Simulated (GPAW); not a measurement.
**GaN (P6_3mc): G0W0 with GPAW, start to end**

How does a plane-wave GW calculation on GaN (P6_3mc) run from the first input to the gap?

Calculated with GPAW 26.7.0; PBE and many-body steps on it, plane waves.

The database entry behind the starting cell differs from later determinations by our own check (about 0.3 % short, ideal inner coordinate), so it need not match the best structure at ambient conditions.

## Step 1: The structure

It takes space group P6_3mc (No. 186, hexagonal). Conventional cell: a = 3.180 Å, b = 3.180 Å, c = 5.166 Å, α = 90.00°, β = 90.00°, γ = 120.00°. Nearest to Ga lie 4 N at 1.94 to 1.95 Å. N has 4 Ga at 1.94 to 1.95 Å nearest. Farther neighbours and most contacts between anions are not listed.

The cell and positions come from the Crystallography Open Database and are kept as given unless a step says otherwise.

## Step 2: Ground state

This step: GPAW 26.7.0; DFT, PBE, plane waves, PAW.

The ground-state density comes first.

Input file run.py:

```python
import json
import numpy as np
from gpaw.mpi import world
from ase import Atoms
from gpaw import GPAW, PW, FermiDirac

atoms = Atoms(['Ga', 'Ga', 'N', 'N'],
    cell=[[3.1800000000, 0.0000000000, 0.0000000000],
      [-1.5900000000, 2.7539607840, 0.0000000000],
      [0.0000000000, 0.0000000000, 5.1660000000]],
    scaled_positions=[[0.3333333333, 0.6666666667, 0.0000000000],
      [0.6666666667, 0.3333333333, 0.5000000000],
      [0.3333333333, 0.6666666667, 0.3750000000],
      [0.6666666667, 0.3333333333, 0.8750000000]],
    pbc=(True, True, True))
calc = GPAW(mode=PW(600),
    xc='PBE',
    kpts={'size': (9, 9, 6), 'gamma': True},
    occupations=FermiDirac(0.001),
    nbands=-8,
    convergence={'density': 1e-6, 'bands': -3},
    maxiter=100,
    txt='gs.txt')
atoms.calc = calc
res = {'energy': atoms.get_potential_energy()}
kpts = calc.get_ibz_k_points()
res['kpts'] = kpts
res['eigenvalues'] = [calc.get_eigenvalues(kpt=k) for k in range(len(kpts))]
res['n_electrons'] = calc.get_number_of_electrons()
calc.write('gs.gpw')

if world.rank == 0:
    with open('result.json', 'w') as f:
        json.dump(res, f, default=lambda x: x.tolist())
```

Run with:

```bash
mpirun -n 4 gpaw python run.py
```

Numbers of over 12 decimals in the logs are rounded to 6 here.

What it wrote:

```text
__  _  _
 | _ |_)|_||  |
 |__||  | ||/\| - 26.7.0

Input parameters:
  mode=PW(ecut=600.0),
  convergence={'density': 1e-06, 'bands': -3},
  kpts=MonkhorstPack(size=(9, 9, 6), gamma=True),
  maxiter=100,
  nbands=-8,
  occupations=Occupations(name='fermi-dirac', width=0.001, fixmagmom=False),
  xc=XC(name='PBE')
  [... matrices ...]
Diagonalizing LCAO Hamiltonian
Converting LCAO to pw mode

           N

           Ga
        N

        Ga

Atoms  # Å, Bohr magnetons
|   | symbol |         x |        y |        z |    initial magnetic moments |
| 0 |     Ga | -0.000000 | 1.835974 | 0.000000 | ( 0.0000,  0.0000,  0.0000) |
| 1 |     Ga |  1.590000 | 0.917987 | 2.583000 | ( 0.0000,  0.0000,  0.0000) |
| 2 |      N | -0.000000 | 1.835974 | 1.937250 | ( 0.0000,  0.0000,  0.0000) |
| 3 |      N |  1.590000 | 0.917987 | 4.520250 | ( 0.0000,  0.0000,  0.0000) |

Unit cell  # Å
| periodic |         x |        y |        z |  lengths |     angles |
|      yes |  3.180000 | 0.000000 | 0.000000 | 3.180000 |  90.000000 |
|      yes | -1.590000 | 2.753961 | 0.000000 | 3.180000 |  90.000000 |
|      yes |  0.000000 | 0.000000 | 5.166000 | 5.166000 | 120.000000 |

Number of symmetries: 6
Symmetry operations  # r_c * U_cc + t_c -> r_c
|   | kind |            matrix            |
| 0 |  σ   |  1, 1, 0,  0,-1, 0,  0, 0, 1 |
| 1 |  E   |  1, 0, 0,  0, 1, 0,  0, 0, 1 |
| 2 |  C3  |  0, 1, 0, -1,-1, 0,  0, 0, 1 |
| 3 |  σ   |  0,-1, 0, -1, 0, 0,  0, 0, 1 |
| 4 |  σ   | -1, 0, 0,  1, 1, 0,  0, 0, 1 |
| 5 |  C3  | -1,-1, 0,  1, 0, 0,  0, 0, 1 |

BZ-sampling:
  Number of BZ points: 486
  Number of IBZ points: 62

  Monkhorst-Pack size: [9, 9, 6]
  Monkhorst-Pack shift: [0.0, 0.0, 0.083333]

K-points  # in reciprocal-cell coordinates
|     |                                coordinates |     weight |
|   0 | (  0.00000000,   0.00000000,   0.00000000) | 0.00205761 |
|   1 | (  0.00000000,   0.00000000,   0.16666667) | 0.00411523 |
|   2 | (  0.00000000,   0.00000000,   0.33333333) | 0.00411523 |
|   3 | (  0.00000000,   0.00000000,   0.50000000) | 0.00205761 |
|   4 | (  0.11111111,   0.00000000,  -0.33333333) | 0.01234568 |
|   5 | (  0.11111111,   0.00000000,  -0.16666667) | 0.01234568 |
|   6 | (  0.11111111,   0.00000000,   0.00000000) | 0.01234568 |
|   7 | (  0.11111111,   0.00000000,   0.16666667) | 0.01234568 |
|   8 | (  0.11111111,   0.00000000,   0.33333333) | 0.01234568 |
|   9 | (  0.11111111,   0.00000000,   0.50000000) | 0.01234568 |
| ... |                                            |            |
|  61 | (  0.44444444,   0.44444444,   0.50000000) | 0.01234568 |

Plane wave coefficients: 1526
Cutoff: 600.0 eV

Spin-components: 1 (collinear spins)
Bands:           16
Projectors:      20
Spin-degeneracy: 2
Datatype:        complex128

  Storage: CPU
  Wave functions: 24_141_312 bytes (6_035_328 per core)
  Projectors: 34_703_136 bytes (8_675_784 per core)
  [... matrices ...]
Parallelization:
  kpt:    4
  domain: 1
  band:   1

Density:
  Valence electrons: 16.0
  Components: 1
  Grid points: [18 18 30]
  Charge: 0.0  # |e|

Potential:
  Grid points: [18 18 30]

species:
  Ga:
    name:    Gallium
    Z:       31.0
    valence: 3
    core:    28
    charge:  0.0  # [|e|]
    compensation charges:
      type: gauss
      rc: 0.37  # [Å]
      lmax: 2
    cutoffs:
      filter: 2.06  # [Å]
      core: 4.17  # [Å]
    projectors
    | kind |    occ | energy [eV] | rcut [Å] |
    |   4s |  2.000 |      -8.945 |    1.164 |
    |   4p |  1.000 |      -2.580 |    1.164 |
    |    s |        |      18.266 |    1.164 |
    |    p |        |      24.631 |    1.164 |
    |    d |        |       0.000 |    1.164 |

    Using partial waves for Ga as LCAO basis

  N:
    name:    Nitrogen
    Z:       7.0
    valence: 5
    core:    2
    charge:  0.0  # [|e|]
    compensation charges:
      type: gauss
      rc: 0.18  # [Å]
      lmax: 2
    cutoffs:
      filter: 1.11  # [Å]
      core: 0.96  # [Å]
    projectors
    | kind |    occ | energy [eV] | rcut [Å] |
    |   2s |  2.000 |     -18.583 |    0.603 |
    |   2p |  3.000 |      -7.089 |    0.529 |
    |    s |        |       8.629 |    0.603 |
    |    p |        |      20.123 |    0.529 |
    |    d |        |       0.000 |    0.577 |

    Using partial waves for N as LCAO basis

Reference energy: -108732.786066  # eV

eigensolver:
  PPCG
  Converge bands: -3
  niter=2

density mixing:
  MSR1-Mixer
  Pratt-step length: 0.05
  Maximum mixing coefficient: 0.75
  Old densities: 10
  SVD Regularization: 0.005
  Good broyden scale: 1.0
  Trust region scale: 1.0
  Backstep threshold: 4.0
  History deletion threshold: 6.0
  Fourier metric: weight=20.0, sigma=0.015

occupation numbers:
  Fermi-Dirac:
    width: 0.0010  # eV

poisson solver:
  ecut: 4800.0  # eV

xc functional:
  name: PBE with 2 nearest neighbor stencil

Initialization done in: 1.289 s

convergence criteria:
- Maximum integral of absolute [dens]ity change: 1e-06 electrons / valence electron
- Maximum [total energy] change in last 3 cyles: 0.0005 eV / valence electron
- Maximum integral of absolute [eigenst]ate change: 4e-08 eV^2 / valence electron
maximum number of iterations: 100

SCF iterations
|iter     |     time |      energy | eigst |  dens |
|iter:   1|  |  -27.389551 | +0.61 |       |
|iter:   2|  |  -26.433744 | -0.98 | -0.57 |
|iter:   3|  |  -23.820427 | -0.30 | -0.62 |
|iter:   4|  |  -23.818746 | -2.48 | -1.30 |
|iter:   5|  |  -23.819744c| -3.12 | -1.57 |
|iter:   6|  |  -23.819767c| -4.62 | -2.87 |
|iter:   7|  |  -23.819788c| -5.51 | -3.20 |
|iter:   8|  |  -23.819788c| -6.62 | -4.26 |
|iter:   9|  |  -23.819788c| -7.38 | -4.92 |
|iter:  10|  |  -23.819788c| -8.26c| -5.73 |
|iter:  11|  |  -23.819788c| -8.55c| -6.35c|

Converged in 11 steps
SCF loop duration: 7.394 s (0.672 s/step)
Energy contributions relative to reference atoms: (reference = -108732.786066)
  [... matrices ...]
Energy contributions:
  Kinetic:          69.479711
  Coulomb:         -60.272148
  Zero:              0.116770
  External:          0.000000
  Xc:              -33.144121
  Entropy:          -0.000000
  Spinorbit:         0.000000
  ----------------------------
  Free energy:     -23.819788
  Extrapolated:    -23.819788

dipole moment: (-0.000023, -0.000040, -11.585928)  # |e|*Ang

Fermi level: 6.591
Eigenvalues  # (at kpt = [0.000, 0.000, 0.000])
| band index |      eig [eV] | occ [0-2] |
|          0 |        -9.453 |     2.000 |
|          1 |        -7.073 |     2.000 |
|          2 |        -0.531 |     2.000 |
|          3 |         5.509 |     2.000 |
|          4 |         5.509 |     2.000 |
|          5 |         6.505 |     2.000 |
|          6 |         6.574 |     2.000 |
|          7 |         6.574 |     2.000 |
|          8 |         8.624 |     0.000 |
|          9 |        10.965 |     0.000 |
|         10 |        15.930 |     0.000 |
|         11 |        16.572 |     0.000 |
|         12 |        16.573 |     0.000 |
|         13 |        17.512 |     0.000 |
|         14 |        18.416 |     0.000 |
|         15 |        18.416 |     0.000 |

Gap: 2.050 eV
Transition (v -> c):
  (s=0, k=0, n=7, [0.00, 0.00, 0.00]) -> (s=0, k=0, n=8, [0.00, 0.00, 0.00])
No difference between direct/indirect transitions
# Writing to gs.gpw (mode='')
  [... matrices ...]
```

Elapsed: 11 s, on 4 MPI ranks of Arm Neoverse V1, shared host; peak memory 0.66 GiB; 42 s of CPU time.

Numbers from this step:

| Quantity | Value |
| --- | --- |
| total energy | -23.82 eV |
| gap | 2.050 eV |
| k of the valence top | 0, 0, 0 |
| k of the conduction bottom | 0, 0, 0 |
| least direct gap | 2.050 eV |

The gap is direct, at Γ.

## Step 3: Bands along the symmetry lines

The cheap functional maps the bands first; the places of the edges decide which points the dearer methods must see.

Input file run.py:

```python
import json
import numpy as np
from gpaw.mpi import world
from gpaw import GPAW

path = [[0.000000, 0.000000, 0.000000],
    [0.062500, 0.000000, 0.000000],
    [0.125000, 0.000000, 0.000000],
    [0.187500, 0.000000, 0.000000],
    [0.250000, 0.000000, 0.000000],
    [0.312500, 0.000000, 0.000000],
    [0.375000, 0.000000, 0.000000],
    [0.437500, 0.000000, 0.000000],
    [0.500000, 0.000000, 0.000000],
    [0.479167, 0.041667, 0.000000],
    [0.458333, 0.083333, 0.000000],
    [0.437500, 0.125000, 0.000000],
    [0.416667, 0.166667, 0.000000],
    [0.395833, 0.208333, 0.000000],
    [0.375000, 0.250000, 0.000000],
    [0.354167, 0.291667, 0.000000],
    [0.333333, 0.333333, 0.000000],
    [0.291667, 0.291667, 0.000000],
    [0.250000, 0.250000, 0.000000],
    [0.208333, 0.208333, 0.000000],
    [0.166667, 0.166667, 0.000000],
    [0.125000, 0.125000, 0.000000],
    [0.083333, 0.083333, 0.000000],
    [0.041667, 0.041667, 0.000000],
    [0.000000, 0.000000, 0.000000],
    [0.000000, 0.000000, 0.062500],
    [0.000000, 0.000000, 0.125000],
    [0.000000, 0.000000, 0.187500],
    [0.000000, 0.000000, 0.250000],
    [0.000000, 0.000000, 0.312500],
    [0.000000, 0.000000, 0.375000],
    [0.000000, 0.000000, 0.437500],
    [0.000000, 0.000000, 0.500000],
    [0.062500, 0.000000, 0.500000],
    [0.125000, 0.000000, 0.500000],
    [0.187500, 0.000000, 0.500000],
    [0.250000, 0.000000, 0.500000],
    [0.312500, 0.000000, 0.500000],
    [0.375000, 0.000000, 0.500000],
    [0.437500, 0.000000, 0.500000],
    [0.500000, 0.000000, 0.500000],
    [0.479167, 0.041667, 0.500000],
    [0.458333, 0.083333, 0.500000],
    [0.437500, 0.125000, 0.500000],
    [0.416667, 0.166667, 0.500000],
    [0.395833, 0.208333, 0.500000],
    [0.375000, 0.250000, 0.500000],
    [0.354167, 0.291667, 0.500000],
    [0.333333, 0.333333, 0.500000],
    [0.291667, 0.291667, 0.500000],
    [0.250000, 0.250000, 0.500000],
    [0.208333, 0.208333, 0.500000],
    [0.166667, 0.166667, 0.500000],
    [0.125000, 0.125000, 0.500000],
    [0.083333, 0.083333, 0.500000],
    [0.041667, 0.041667, 0.500000],
    [0.000000, 0.000000, 0.500000],
    [0.500000, 0.000000, 0.500000],
    [0.500000, 0.000000, 0.437500],
    [0.500000, 0.000000, 0.375000],
    [0.500000, 0.000000, 0.312500],
    [0.500000, 0.000000, 0.250000],
    [0.500000, 0.000000, 0.187500],
    [0.500000, 0.000000, 0.125000],
    [0.500000, 0.000000, 0.062500],
    [0.500000, -0.000000, 0.000000],
    [0.333333, 0.333333, 0.500000],
    [0.333333, 0.333333, 0.437500],
    [0.333333, 0.333333, 0.375000],
    [0.333333, 0.333333, 0.312500],
    [0.333333, 0.333333, 0.250000],
    [0.333333, 0.333333, 0.187500],
    [0.333333, 0.333333, 0.125000],
    [0.333333, 0.333333, 0.062500],
    [0.333333, 0.333333, 0.000000]]
calc = GPAW('gs.gpw').fixed_density(kpts=path,
    symmetry='off',
    nbands=18,
    convergence={'bands': 14},
    txt='bands.txt')
res = {}
kpts = calc.get_ibz_k_points()
res['kpts'] = kpts
res['eigenvalues'] = [calc.get_eigenvalues(kpt=k) for k in range(len(kpts))]
res['n_electrons'] = calc.get_number_of_electrons()

if world.rank == 0:
    with open('result.json', 'w') as f:
        json.dump(res, f, default=lambda x: x.tolist())
```

Run with:

```bash
mpirun -n 4 gpaw python run.py
```

What it wrote:

```text
Diagonalizing LCAO Hamiltonian
Converting LCAO to pw mode
convergence criteria:
- Maximum integral of absolute [eigenst]ate change: 4e-08 eV^2 / valence electron
maximum number of iterations: 100

SCF iterations
|iter     |     time |      energy | eigst |  dens |
|iter:   1|  |             | +0.86 |       |
|iter:   2|  |             | -0.86 |       |
|iter:   3|  |             | -2.57 |       |
|iter:   4|  |             | -4.23 |       |
|iter:   5|  |             | -5.71 |       |
|iter:   6|  |             | -7.22 |       |
|iter:   7|  |             | -7.93c|       |
SCF steps: 7
  __  _  _
 | _ |_)|_||  |
 |__||  | ||/\| - 26.7.0

Input parameters:
  mode=PW(ecut=600.0),
  convergence={'bands': 14},
  gpts=array([18, 18, 30]),
  kpts=KPoints(kpts=array([[ 0.      ,  0.      ,  0.      ],
         [ 0.0625  ,  0.      ,  0.      ],
         [ 0.125   ,  0.      ,  0.      ],
         [ 0.1875  ,  0.      ,  0.      ],
[...]
[ 0.479167,  0.041667,  0.      ],
         [ 0.458333,  0.083333,  0.      ],
[...]
[ 0.416667,  0.166667,  0.      ],
[...]
[ 0.5     ,  0.      ,  0.0625  ],
         [ 0.5     , -0.      ,  0.      ],
[...]
[ 0.333333,  0.333333,  0.125   ],
         [ 0.333333,  0.333333,  0.0625  ],
         [ 0.333333,  0.333333,  0.      ]])),
  maxiter=100,
  nbands=18,
  occupations=Occupations(name='fermi-dirac', width=0.001, fixmagmom=False),
  parallel={},
  symmetry=Symmetry(point_group=False, time_reversal=False),
  xc=XC(name='PBE')
  [... matrices ...]
timing:  # [seconds]
  Total: 0.034  # ━━━━━━━━━━━━━━━━━━━━━━━━━━━━━━━━━━━━━━━━━━━━━━━━━━━━━━━━━━━
```

It took 9.1 s on 4 MPI ranks; peak memory 0.7 GiB; 36 s of CPU time.

Numbers from this step:

```
gap                        : 2.050 eV
k of the valence top       : 0, 0, 0
k of the conduction bottom : 0, 0, 0
least direct gap           : 2.050 eV
```

The gap is 2.050 eV, as in the run before at this level.

Electronic bands along the path, in eV, zero at the top of the highest filled band; v1 is the highest filled band, c1 the lowest empty one:

```
    point     v4     v3     v2     v1    c1    c2    c3     c4
        Γ  -1.06  -0.07   0.00   0.00  2.05  4.39  9.36  10.00
  halfway  -2.95  -2.01  -0.75  -0.49  4.43  6.06  7.50   8.65
        M  -4.26  -2.74  -2.29  -0.98  5.14  5.70  6.16   8.80
  halfway  -4.24  -3.58  -2.43  -1.90  5.66  6.73  6.78   8.63
        K  -5.31  -3.05  -3.05  -2.75  5.18  8.01  8.01   8.51
  halfway  -3.79  -2.41  -1.03  -0.94  5.08  7.03  7.37   7.77
        Γ  -1.06  -0.07   0.00   0.00  2.05  4.39  9.36  10.00
  halfway  -0.92  -0.92  -0.16  -0.16  3.25  4.50  8.97   9.73
        A  -0.55  -0.55  -0.55  -0.55  4.38  4.38  8.64   8.64
  halfway  -2.11  -2.11  -1.31  -1.31  5.35  5.35  7.80   7.80
        L  -1.95  -1.95  -1.92  -1.92  4.49  4.49  7.93   7.93
  halfway  -3.24  -3.24  -1.60  -1.60  5.47  5.47  8.26   8.26
        H  -4.25  -4.25  -1.48  -1.48  6.58  6.58  7.41   7.41
  halfway  -2.16  -2.16  -1.82  -1.82  5.79  5.79  7.81   7.81
        A  -0.55  -0.55  -0.55  -0.55  4.38  4.38  8.64   8.64
jump to L  -1.95  -1.95  -1.92  -1.92  4.49  4.49  7.93   7.93
  halfway  -3.34  -2.53  -1.73  -1.29  4.40  5.18  7.72   8.01
        M  -4.26  -2.74  -2.29  -0.98  5.14  5.70  6.16   8.80
jump to H  -4.25  -4.25  -1.48  -1.48  6.58  6.58  7.41   7.41
  halfway  -5.03  -3.26  -2.22  -2.22  5.95  7.36  7.36   8.30
        K  -5.31  -3.05  -3.05  -2.75  5.18  8.01  8.01   8.51
```

## Step 4: Empty states on the mesh, 6×6×4 mesh, 416 bands

The sums over transitions need many empty states on a uniform mesh; this step solves for them.

Input file run.py:

```python
import json
import numpy as np
from gpaw.mpi import world
from gpaw import GPAW

calc = GPAW('gs.gpw').fixed_density(kpts={'size': (6, 6, 4), 'gamma': True},
    parallel={'domain': 1, 'band': 1},
    txt='nscf.txt')
calc.diagonalize_full_hamiltonian(nbands=416)
calc.write('full.gpw', mode='all')
res = {}
kpts = calc.get_ibz_k_points()
res['kpts'] = kpts
res['eigenvalues'] = [calc.get_eigenvalues(kpt=k) for k in range(len(kpts))]
res['n_electrons'] = calc.get_number_of_electrons()

if world.rank == 0:
    with open('result.json', 'w') as f:
        json.dump(res, f, default=lambda x: x.tolist())
```

Run with:

```bash
mpirun -n 4 gpaw python run.py
```

What it wrote:

```text
Diagonalizing LCAO Hamiltonian
Converting LCAO to pw mode
convergence criteria:
- Maximum integral of absolute [eigenst]ate change: 4e-08 eV^2 / valence electron
maximum number of iterations: 100

SCF iterations
|iter     |     time |      energy | eigst |  dens |
|iter:   1|  |             | +0.74 |       |
|iter:   2|  |             | -0.92 |       |
|iter:   3|  |             | -2.01 |       |
[...]
|iter:   7|  |             | -6.37 |       |
|iter:   8|  |             | -7.24 |       |
|iter:   9|  |             | -8.07c|       |
SCF steps: 9
  __  _  _
 | _ |_)|_||  |
 |__||  | ||/\| - 26.7.0

Input parameters:
  mode=PW(ecut=600.0),
  convergence={'density': 1e-06, 'bands': -3},
  gpts=array([18, 18, 30]),
  kpts=MonkhorstPack(size=(6, 6, 4), gamma=True),
  maxiter=100,
  nbands=16,
  occupations=Occupations(name='fermi-dirac', width=0.001, fixmagmom=False),
  parallel={'domain': 1, 'band': 1},
  xc=XC(name='PBE')
Matrix size: 1521x1521
# Writing to full.gpw (mode='all')
  [... matrices ...]

timing:  # [seconds]
  Total: 29.848  # ━━━━━━━━━━━━━━━━━━━━━━━━━━━━━━━━━━━━━━━━━━━━━━━━━━━━━━━━━━
```

Run time: 35 s. Hardware: 4 MPI ranks; peak memory 1.6 GiB; 2.3 min of CPU time.

This step gave:

```
gap                                                           : 2.050 eV
k of the valence top                                          : 0, 0, 0
k of the conduction bottom                                    : 0, 0, 0
least direct gap                                              : 2.050 eV
k points computed                                             : 24
lowest point of the top converged band, above the valence top : 233.1297 eV
```

On this mesh the gap is 2.050 eV.

(Part 1 of 2 ends here.)

[Paths, hosts, dates, memory and timing lines, banners, echoed tables and standing remarks are left out of the program output.]

[Logs are printed without paths, hosts, clocks, repeated set-up lines and the standing remarks that a program may print on its own settings, such as how far it seeks lower states.]

[Runs of the session that timed out or met a known fault of the program may be left out.]

[Hosts, paths, dates, database ids (printed as entryN), source tags and the programs' standing remarks are cut or masked in the printed files.]
